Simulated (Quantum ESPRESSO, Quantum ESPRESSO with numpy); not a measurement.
# Calculated records

```
! title: What limits the mobility in BAs
! method: DFT LDA, scalar-relativistic, plane waves, GBRV ultrasoft pseudopotentials
! program: Quantum ESPRESSO 7.5 and Quantum ESPRESSO with numpy post-processing
! settings of one run: cutoff 40 Ry, 9×9×4 k-mesh, fixed occupations, acoustic sum rule “simple”, q direction (0, 0, 1)
! notes: Two models stand side by side: the polaron model dresses the carrier and counts polar modes alone, while the relaxation-time model keeps the bare mass and adds acoustic and impurity scattering, so their mobilities need not agree. Hellwarth’s formula also reads low where kT is well under the phonon energy, by about 3kT/2ħω. These are closed-form models on parabolic, isotropic bands, good for trends. They leave out intervalley, optical deformation and piezoelectric scattering, so where polar coupling is weak the mobilities can be several times too high, for holes up to ten times. The order of the valleys is fragile: by their volume potentials in LDA the K valley drops below the M valley at a volume change of about -4.4 %. Semilocal functionals usually give gaps that are too small, and light masses that are too light along with them. Spin–orbit coupling is left out, which can shift and split bands of the heavier elements.
! electron polaron: α = 0.0125, binding 1.09 meV, Hellwarth mobility (polar modes) 17900 cm²/Vs at 300 K
! hole polaron: α = 0.0105, binding 0.919 meV, Hellwarth mobility (polar modes) 16800 cm²/Vs at 300 K
! electron mobility, model, 300 K, 1e17 cm⁻³: 1100 cm²/Vs
! hole mobility, model, 300 K, 1e17 cm⁻³: 2340 cm²/Vs
! electron hydrogenic level: 44.2 meV, effective-mass donor or acceptor, conductivity mass and static constant
! electron bohr radius: 16.7 Å
! hole hydrogenic level: 56.2 meV, effective-mass donor or acceptor, conductivity mass and static constant
! hole bohr radius: 13.1 Å
! Fröhlich estimate of the gap shift: -2 meV, zero-point, weak-coupling estimate
! Wannier exciton binding: 25.4, 24.7 meV, with eps_inf and with eps_static
CELL_PARAMETERS angstrom
3.34062 0.00000 0.00000
-1.67031 2.89307 0.00000
0.00000 0.00000 5.53145
ATOMIC_POSITIONS crystal
B 0.33333 0.66667 0.37455
B 0.66667 0.33333 0.87455
As 0.33333 0.66667 0.00045
As 0.66667 0.33333 0.50045
```

Wall times in the study that this comes from, which may hold more runs than are used here (LDA, BAs, 4 atoms, cutoff 40 Ry), on shared hosts:

| program | run | k-mesh | dense mesh | hardware | runs | wall time |
| --- | --- | --- | --- | --- | --- | --- |
| Quantum ESPRESSO's pw.x | SCF | 6×6×4 | – | 4 MPI ranks of Arm Neoverse V2 | 1 | 2.9 s |
| Quantum ESPRESSO's pw.x | cell relaxation | 9×9×4 | – | 4 MPI ranks of Arm Neoverse V2 | 1 | 21 s |
| Quantum ESPRESSO's pw.x | SCF | 9×9×4 | – | 4 MPI ranks of Arm Neoverse V2 | 1 | 5.1 s |
| Quantum ESPRESSO's pw.x | states at fixed density | 24×24×10 | 24×24×10 | 4 MPI ranks of Arm Neoverse V2 | 1 | 38 s |
| Quantum ESPRESSO's pw.x | bands at fixed density | – | – | 4 MPI ranks of Arm Neoverse V2 | 8 | 1.5 to 17 s each |
| Quantum ESPRESSO's pw.x | relaxation of atoms | 6×6×4 | – | 4 MPI ranks of Arm Neoverse V2 | 6 | 4 to 9.8 s each |
| Quantum ESPRESSO's ph.x | phonons by linear response | 9×9×4 | – | 4 MPI ranks of Arm Neoverse V2 | 1 | 81 s |
| Quantum ESPRESSO's dynmat.x | zone-centre modes, IR and Raman | 9×9×4 | – | 1 thread of Arm Neoverse V2 | 3 | 0.51 to 0.52 s each |

Each time is that of one step. Some steps read the files of earlier runs, which need not all be listed here.

[Launcher and loader lines and one remark on files are left out of these logs.]

[Logs are printed without paths, hosts, clocks, repeated set-up lines and the standing remarks that a program may print on its own settings, such as how far it seeks lower states.]

[Hosts, paths, dates, database ids (printed as entryN), source tags and the programs' standing remarks are cut or masked in the printed files.]
